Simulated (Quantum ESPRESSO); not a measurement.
## CdSe (Cadmoselite): functionals and potentials for phonons

How much do the vibrations of CdSe (Cadmoselite) move from one level of theory to another?

Main program and level: Quantum ESPRESSO 7.5; DFT LDA, scalar-relativistic, plane waves, GBRV ultrasoft pseudopotentials.

The database entry behind the starting cell differs from later determinations by our own check (inner coordinate of an old entry), so it need not match the best structure at ambient conditions.

## Step 1: Starting point

The structure is hexagonal, space group P6_3mc (No. 186). The conventional cell has a = 4.300 Å, b = 4.300 Å, c = 7.020 Å, α = 90.00°, β = 90.00°, γ = 120.00°. Nearest to Cd lie 4 Se at 2.61 to 2.70 Å. Se has 4 Cd at 2.61 to 2.70 Å nearest. Farther neighbours and most contacts between anions are not listed.

## Step 2: A probe with smearing

A cheap run with smearing and empty bands tells whether the crystal has a gap, which decides between fixed occupations and smearing later on.

Contents of probe.in:

```
&control
   calculation = 'scf'
   prefix = 'x'
   outdir = './tmp'
   pseudo_dir = './pseudo'
   tprnfor = .true.
   tstress = .true.
   verbosity = 'high'
/
&system
   ibrav = 4
   celldm(1) = 8.12582234
   celldm(3) = 1.63255814
   nat = 4
   ntyp = 2
   ecutwfc = 40.0
   ecutrho = 240.0
   occupations = 'smearing'
   smearing = 'gaussian'
   degauss = 0.01
/
&electrons
   conv_thr = 1.0d-07
   mixing_beta = 0.7
   electron_maxstep = 100
/
ATOMIC_SPECIES
 Cd    112.4140  Cd.upf
 Se     78.9710  Se.upf
ATOMIC_POSITIONS crystal
 Cd     0.333333330   0.666666670   0.000000000
 Cd     0.666666670   0.333333330   0.500000000
 Se     0.333333330   0.666666670   0.385000000
 Se     0.666666670   0.333333330   0.885000000
K_POINTS automatic
 6 6 4 0 0 0
```

On the command line:

```bash
OMP_NUM_THREADS=1 mpirun -n 8 pw.x -nk 8 -in probe.in > probe.out
```

The program printed:

```text
[banners, grids, parts of the stress and lines that vanish by symmetry left out]
Program PWSCF v.7.5
     bravais-lattice index     =            4
     lattice parameter (alat)  =       8.1258  a.u.
[...]
kinetic-energy cutoff     =      40.0000  Ry
     charge density cutoff     =     240.0000  Ry
     scf convergence threshold =      1.0E-07
[...]
Exchange-correlation= SLA  PZ   NOGX NOGC
                           (   1   1   0   0   0   0   0)
[...]
12 Sym. Ops. (no inversion) found ( 6 have fractional translation)
[...]
(     0          1          0      )
                  (     0          0          1      )
[...]
(  0.0000000  1.0000000  0.0000000 )
                  (  0.0000000  0.0000000  1.0000000 )
[...]
(     0         -1          0      )       (  0.0000000 )
[...]
(     0          0          1      )
[...]
( -0.8660254 -0.5000000  0.0000000 )
                  (  0.0000000  0.0000000  1.0000000 )
[...]
number of k points=    21  Gaussian smearing, width (Ry)=  0.0100
[...]
End of self-consistent calculation
[...]
the Fermi energy is     5.2230 ev
!    total energy              =    -315.56945489 Ry
[...]
convergence has been achieved in   8 iterations
[...]
atom    1 type  1   force =     0.00000000    0.00000000    0.01014217
     atom    2 type  1   force =    -0.00000000   -0.00000000    0.01014217
     atom    3 type  2   force =     0.00000000    0.00000000   -0.01014217
     atom    4 type  2   force =     0.00000000    0.00000000   -0.01014217
[...]
Total force =     0.020284     Total SCF correction =     0.000081
[...]
total   stress  (Ry/bohr**3)                   (kbar)     P=      -17.91
[...]
XML data file, charge density, pseudopotentials, collected wavefunctions

   JOB DONE.
```

It took 6.3 s on 8 MPI ranks of Arm Neoverse V1, shared host; 50 s of CPU time.

Read from the output:

```yaml
volume_per_atom: 28.10 Å³
pressure: -1.791 GPa
gap_on_the_k_mesh: 0.3983 eV
```

A gap of 0.40 eV opens on this mesh, so the crystal is taken as an insulator; the start stands at -1.8 GPa.

## Step 3: Relaxation

The relaxation runs at a cutoff a fifth above that of the response, since stress converges more slowly with the basis than frequencies do. Forces and stress are brought to rest with tight thresholds.

Contents of relax.in:

```
&control
   calculation = 'vc-relax'
   prefix = 'x'
   outdir = './tmp'
   pseudo_dir = './pseudo'
   tprnfor = .true.
   tstress = .true.
   forc_conv_thr = 2.0d-05
   etot_conv_thr = 1.0d-07
   nstep = 40
/
&system
   ibrav = 4
   celldm(1) = 8.12582234
   celldm(3) = 1.63255814
   nat = 4
   ntyp = 2
   ecutwfc = 48
   ecutrho = 288.0
   occupations = 'fixed'
   nbnd = 20
/
&electrons
   conv_thr = 1.0d-11
   mixing_beta = 0.7
   electron_maxstep = 100
/
&ions
/
&cell
   press_conv_thr = 0.2
/
ATOMIC_SPECIES
 Cd    112.4140  Cd.upf
 Se     78.9710  Se.upf
ATOMIC_POSITIONS crystal
 Cd     0.333333330   0.666666670   0.000000000
 Cd     0.666666670   0.333333330   0.500000000
 Se     0.333333330   0.666666670   0.385000000
 Se     0.666666670   0.333333330   0.885000000
K_POINTS automatic
 6 6 4 0 0 0
```

On the command line:

```bash
OMP_NUM_THREADS=1 mpirun -n 8 pw.x -nk 8 -in relax.in > relax.out
```

The program printed:

```text
[banners, grids, parts of the stress and lines that vanish by symmetry left out]
[banner, memory and clock lines left out]
Program PWSCF v.7.5

[...]
kinetic-energy cutoff     =      48.0000  Ry
     charge density cutoff     =     288.0000  Ry
     scf convergence threshold =      1.0E-11
[...]
energy convergence thresh.=      1.0E-07
     force convergence thresh. =      2.0E-05
     press convergence thresh. =      2.0E-01
     Exchange-correlation= SLA  PZ   NOGX NOGC
                           (   1   1   0   0   0   0   0)
[...]
12 Sym. Ops. (no inversion) found ( 6 have fractional translation)
[...]
number of k points=    21
[...]
End of self-consistent calculation
[...]
highest occupied, lowest unoccupied level (ev):     5.0046    5.4029
!    total energy              =    -315.57048024 Ry
[...]
convergence has been achieved in  12 iterations
[...]
atom    1 type  1   force =     0.00000000   -0.00000000    0.01011493
     atom    2 type  1   force =     0.00000000    0.00000000    0.01011493
     atom    3 type  2   force =     0.00000000    0.00000000   -0.01011493
     atom    4 type  2   force =     0.00000000   -0.00000000   -0.01011493
     Total force =     0.020230     Total SCF correction =     0.000001
[...]
total   stress  (Ry/bohr**3)                   (kbar)     P=      -17.27
[...]
number of bfgs steps    =   0
[...]
CELL_PARAMETERS (alat=  8.12582234)
[...]
ATOMIC_POSITIONS (crystal)
Cd               0.3333333300        0.6666666700        0.0007624772
Cd               0.6666666700        0.3333333300        0.5007624772
Se               0.3333333300        0.6666666700        0.3842375228
Se               0.6666666700        0.3333333300        0.8842375228
[...]
New effective cutoffs (rho, wfc):  290.37   48.45
[...]
End of self-consistent calculation
[...]
highest occupied, lowest unoccupied level (ev):     5.1152    5.5241
!    total energy              =    -315.57168896 Ry
[...]
convergence has been achieved in   8 iterations
[...]
atom    1 type  1   force =     0.00000000   -0.00000000    0.00834342
     atom    2 type  1   force =    -0.00000000    0.00000000    0.00834342
     atom    3 type  2   force =     0.00000000    0.00000000   -0.00834342
     atom    4 type  2   force =     0.00000000    0.00000000   -0.00834342
     Total force =     0.016687     Total SCF correction =     0.000002
[...]
total   stress  (Ry/bohr**3)                   (kbar)     P=      -13.43
[...]
number of bfgs steps    =   1
[...]
CELL_PARAMETERS (alat=  8.12582234)
[...]
ATOMIC_POSITIONS (crystal)
[...]
New effective cutoffs (rho, wfc):  293.32   48.96
[...]
End of self-consistent calculation
[...]
highest occupied, lowest unoccupied level (ev):     5.2390    5.6612
!    total energy              =    -315.57268250 Ry
[...]
convergence has been achieved in   8 iterations
[...]
atom    1 type  1   force =     0.00000000    0.00000000    0.00591604
     atom    2 type  1   force =    -0.00000000   -0.00000000    0.00591604
     atom    3 type  2   force =     0.00000000    0.00000000   -0.00591604
     atom    4 type  2   force =    -0.00000000    0.00000000   -0.00591604
     Total force =     0.011832     Total SCF correction =     0.000001
[...]
number of bfgs steps    =  12
[...]
highest occupied, lowest unoccupied level (ev):     5.4765    5.9041
!    total energy              =    -315.57346734 Ry
[...]
convergence has been achieved in   6 iterations
[...]
Total force =     0.000131     Total SCF correction =     0.000000
[...]
total   stress  (Ry/bohr**3)                   (kbar)     P=        0.07
[...]
number of bfgs steps    =  13
[...]
resetting bfgs history
[...]
highest occupied, lowest unoccupied level (ev):     5.4770    5.9045
!    total energy              =    -315.57346823 Ry
[...]
convergence has been achieved in   6 iterations
[...]
Total force =     0.000121     Total SCF correction =     0.000000
[...]
total   stress  (Ry/bohr**3)                   (kbar)     P=        0.09
[...]
number of bfgs steps    =  13
[...]
New effective cutoffs (rho, wfc):  294.95   49.18
[...]
highest occupied, lowest unoccupied level (ev):     5.4761    5.9034
!    total energy              =    -315.57346831 Ry
[...]
convergence has been achieved in   6 iterations
[...]
Total force =     0.000043     Total SCF correction =     0.000000
[...]
total   stress  (Ry/bohr**3)                   (kbar)     P=        0.05
[...]
number of bfgs steps    =  14
[...]
CELL_PARAMETERS (alat=  8.12582234)
[...]
ATOMIC_POSITIONS (crystal)
[...]
New effective cutoffs (rho, wfc):  294.92   49.17
[...]
End of self-consistent calculation
[...]
highest occupied, lowest unoccupied level (ev):     5.4750    5.9022
!    total energy              =    -315.57346834 Ry
[...]
convergence has been achieved in   6 iterations
[...]
atom    1 type  1   force =    -0.00000000   -0.00000000   -0.00001791
     atom    2 type  1   force =     0.00000000   -0.00000000   -0.00001791
     atom    3 type  2   force =    -0.00000000   -0.00000000    0.00001791
     atom    4 type  2   force =    -0.00000000    0.00000000    0.00001791
     Total force =     0.000036     Total SCF correction =     0.000000
[...]
total   stress  (Ry/bohr**3)                   (kbar)     P=        0.00
[...]
bfgs converged in  18 scf cycles and  15 bfgs steps
[...]
End of BFGS Geometry Optimization
     Final enthalpy           =    -315.5734683372 Ry
     File ./tmp/x.bfgs deleted, as requested
[...]
CELL_PARAMETERS (alat=  8.12582234)
[...]
ATOMIC_POSITIONS (crystal)
[...]
Se               0.3333333300        0.6666666700        0.3801662835
Se               0.6666666700        0.3333333300        0.8801662835
[...]
Final scf calculation at the relaxed structure.
[...]
kinetic-energy cutoff     =      48.0000  Ry
     charge density cutoff     =     288.0000  Ry
     scf convergence threshold =      1.0E-13
[...]
press convergence thresh. =      2.0E-01
     Exchange-correlation= SLA  PZ   NOGX NOGC
                           (   1   1   0   0   0   0   0)
[...]
12 Sym. Ops. (no inversion) found ( 6 have fractional translation)
[...]
number of k points=    21
[...]
End of self-consistent calculation
[...]
highest occupied, lowest unoccupied level (ev):     5.4750    5.9022
!    total energy              =    -315.57305736 Ry
[...]
convergence has been achieved in  17 iterations
[...]
atom    1 type  1   force =     0.00000000    0.00000000   -0.00001898
     atom    2 type  1   force =     0.00000000    0.00000000   -0.00001898
     atom    3 type  2   force =    -0.00000000   -0.00000000    0.00001898
     atom    4 type  2   force =     0.00000000    0.00000000    0.00001898
     Total force =     0.000038     Total SCF correction =     0.000001
[...]
total   stress  (Ry/bohr**3)                   (kbar)     P=        0.95
[...]
XML data file, charge density, pseudopotentials, collected wavefunctions
```

Run time: 2 min. Hardware: 8 MPI ranks.

The steps of the relaxation:

| step | energy less that of the first step (eV) | largest force (eV/Å) | pressure (GPa) | volume (Å³) |
| --- | --- | --- | --- | --- |
| 1 | 0.0000 | 0.2601 | -1.73 | 112.41 |
| 2 | -0.0164 | 0.2145 | -1.34 | 111.42 |
| 3 | -0.0300 | 0.1521 | -0.89 | 110.34 |
| 4 | -0.0392 | 0.0306 | -0.10 | 108.68 |
| 5 | -0.0394 | 0.0162 | 0.01 | 108.48 |
| 6 | -0.0396 | 0.0100 | 0.06 | 108.37 |
| 7 | -0.0398 | 0.0076 | 0.10 | 108.31 |
| 8 | -0.0401 | 0.0068 | 0.11 | 108.28 |
| 9 | -0.0404 | 0.0065 | 0.11 | 108.28 |
| 10 | -0.0406 | 0.0059 | 0.08 | 108.34 |
| 11 | -0.0406 | 0.0046 | 0.04 | 108.41 |
| 12 | -0.0406 | 0.0030 | 0.02 | 108.45 |
| 13 | -0.0406 | 0.0010 | 0.00 | 108.49 |
| 14 | -0.0407 | 0.0025 | 0.01 | 108.46 |
| 15 | -0.0406 | 0.0017 | 0.01 | 108.47 |
| 16 | -0.0407 | 0.0016 | 0.01 | 108.47 |
| 17 | -0.0407 | 0.0006 | 0.01 | 108.48 |
| 18 | -0.0407 | 0.0005 | 0.00 | 108.49 |
| 19 | -0.0351 | 0.0005 | 0.10 | 108.49 |

| conventional cell, symmetrised | before | after | change |
| --- | --- | --- | --- |
| a (Å) | 4.300 | 4.248 | -1.2 % |
| b (Å) | 4.300 | 4.248 | -1.2 % |
| c (Å) | 7.020 | 6.941 | -1.1 % |
| volume (Å³/atom) | 28.10 | 27.12 | -3.5 % |

The atoms that moved most (Å, as changes of fractional coordinates times the final cell):

```csv
atom,dx,dy,dz,length
Se4,0.000,0.000,-0.034,0.034
Cd2,0.000,0.000,0.034,0.034
Cd1,0.000,0.000,0.034,0.034
Se3,0.000,0.000,-0.034,0.034
```

Final coordinates:

```
CELL_PARAMETERS angstrom
4.24837 0.00000 0.00000
-2.12419 3.67920 0.00000
0.00000 0.00000 6.94069
ATOMIC_POSITIONS crystal
Cd 0.33333 0.66667 0.00483
Cd 0.66667 0.33333 0.50483
Se 0.33333 0.66667 0.38017
Se 0.66667 0.33333 0.88017
```

The last row of the table of steps is pw.x's closing run on a basis chosen anew for the final cell, so its energy can jump.

Read from the output:

```yaml
volume_per_atom: 27.12 Å³
pressure: 0.09500 GPa
gap_on_the_k_mesh: 0.4272 eV
```

The volume changes by -3.5 % from the cell with which this run began.

## Step 4: Ground state

Perturbation theory inherits every error of the wavefunctions, so the threshold is set near the limit of the arithmetic. With a gap, occupations are fixed, which also allows the response to an electric field.

Contents of scf.in:

```
&control
   calculation = 'scf'
   prefix = 'x'
   outdir = './tmp'
   pseudo_dir = './pseudo'
   tprnfor = .true.
   tstress = .true.
/
&system
   ibrav = 4
   celldm(1) = 8.02825567
   celldm(3) = 1.63373127
   nat = 4
   ntyp = 2
   ecutwfc = 40.0
   ecutrho = 240.0
   occupations = 'fixed'
   nbnd = 20
/
&electrons
   conv_thr = 1.0d-12
   mixing_beta = 0.7
   electron_maxstep = 100
/
ATOMIC_SPECIES
 Cd    112.4140  Cd.upf
 Se     78.9710  Se.upf
ATOMIC_POSITIONS crystal
 Cd     0.333333333   0.666666667   0.004833716
 Cd     0.666666667   0.333333333   0.504833716
 Se     0.333333333   0.666666667   0.380166284
 Se     0.666666667   0.333333333   0.880166283
K_POINTS automatic
 6 6 4 0 0 0
```

On the command line:

```bash
OMP_NUM_THREADS=1 mpirun -n 8 pw.x -nk 8 -in scf.in > scf.out
```

The program printed:

```text
[banners, grids, parts of the stress and lines that vanish by symmetry left out]
[banner, memory and clock lines left out]
Program PWSCF v.7.5

[...]
kinetic-energy cutoff     =      40.0000  Ry
     charge density cutoff     =     240.0000  Ry
     scf convergence threshold =      1.0E-12
[...]
Exchange-correlation= SLA  PZ   NOGX NOGC
                           (   1   1   0   0   0   0   0)
[...]
12 Sym. Ops. (no inversion) found ( 6 have fractional translation)
[...]
number of k points=    21
[...]
End of self-consistent calculation
[...]
highest occupied, lowest unoccupied level (ev):     5.4753    5.9022
!    total energy              =    -315.57202565 Ry
[...]
convergence has been achieved in  12 iterations
[...]
atom    1 type  1   force =     0.00000000   -0.00000000   -0.00001818
     atom    2 type  1   force =     0.00000000    0.00000000   -0.00001818
     atom    3 type  2   force =     0.00000000    0.00000000    0.00001818
     atom    4 type  2   force =     0.00000000    0.00000000    0.00001818
     Total force =     0.000036     Total SCF correction =     0.000000
[...]
total   stress  (Ry/bohr**3)                   (kbar)     P=        0.66
[...]
XML data file, charge density, pseudopotentials, collected wavefunctions
```

Elapsed: 9.2 s, on 8 MPI ranks; 73 s of CPU time.

Read from the output:

```yaml
pressure: 0.06533 GPa
gap_on_the_k_mesh: 0.4269 eV
```

The cell stands at 0.065 GPa, close enough for phonons.

(Continued in part 2 of 5.)

[Host names and launcher messages were left out of these logs when they were recorded.]

[Logs are printed without paths, hosts, clocks, repeated set-up lines and the standing remarks that a program may print on its own settings, such as how far it seeks lower states.]

[Hosts, paths, dates, database ids (printed as entryN), source tags and the programs' standing remarks are cut or masked in the printed files.]
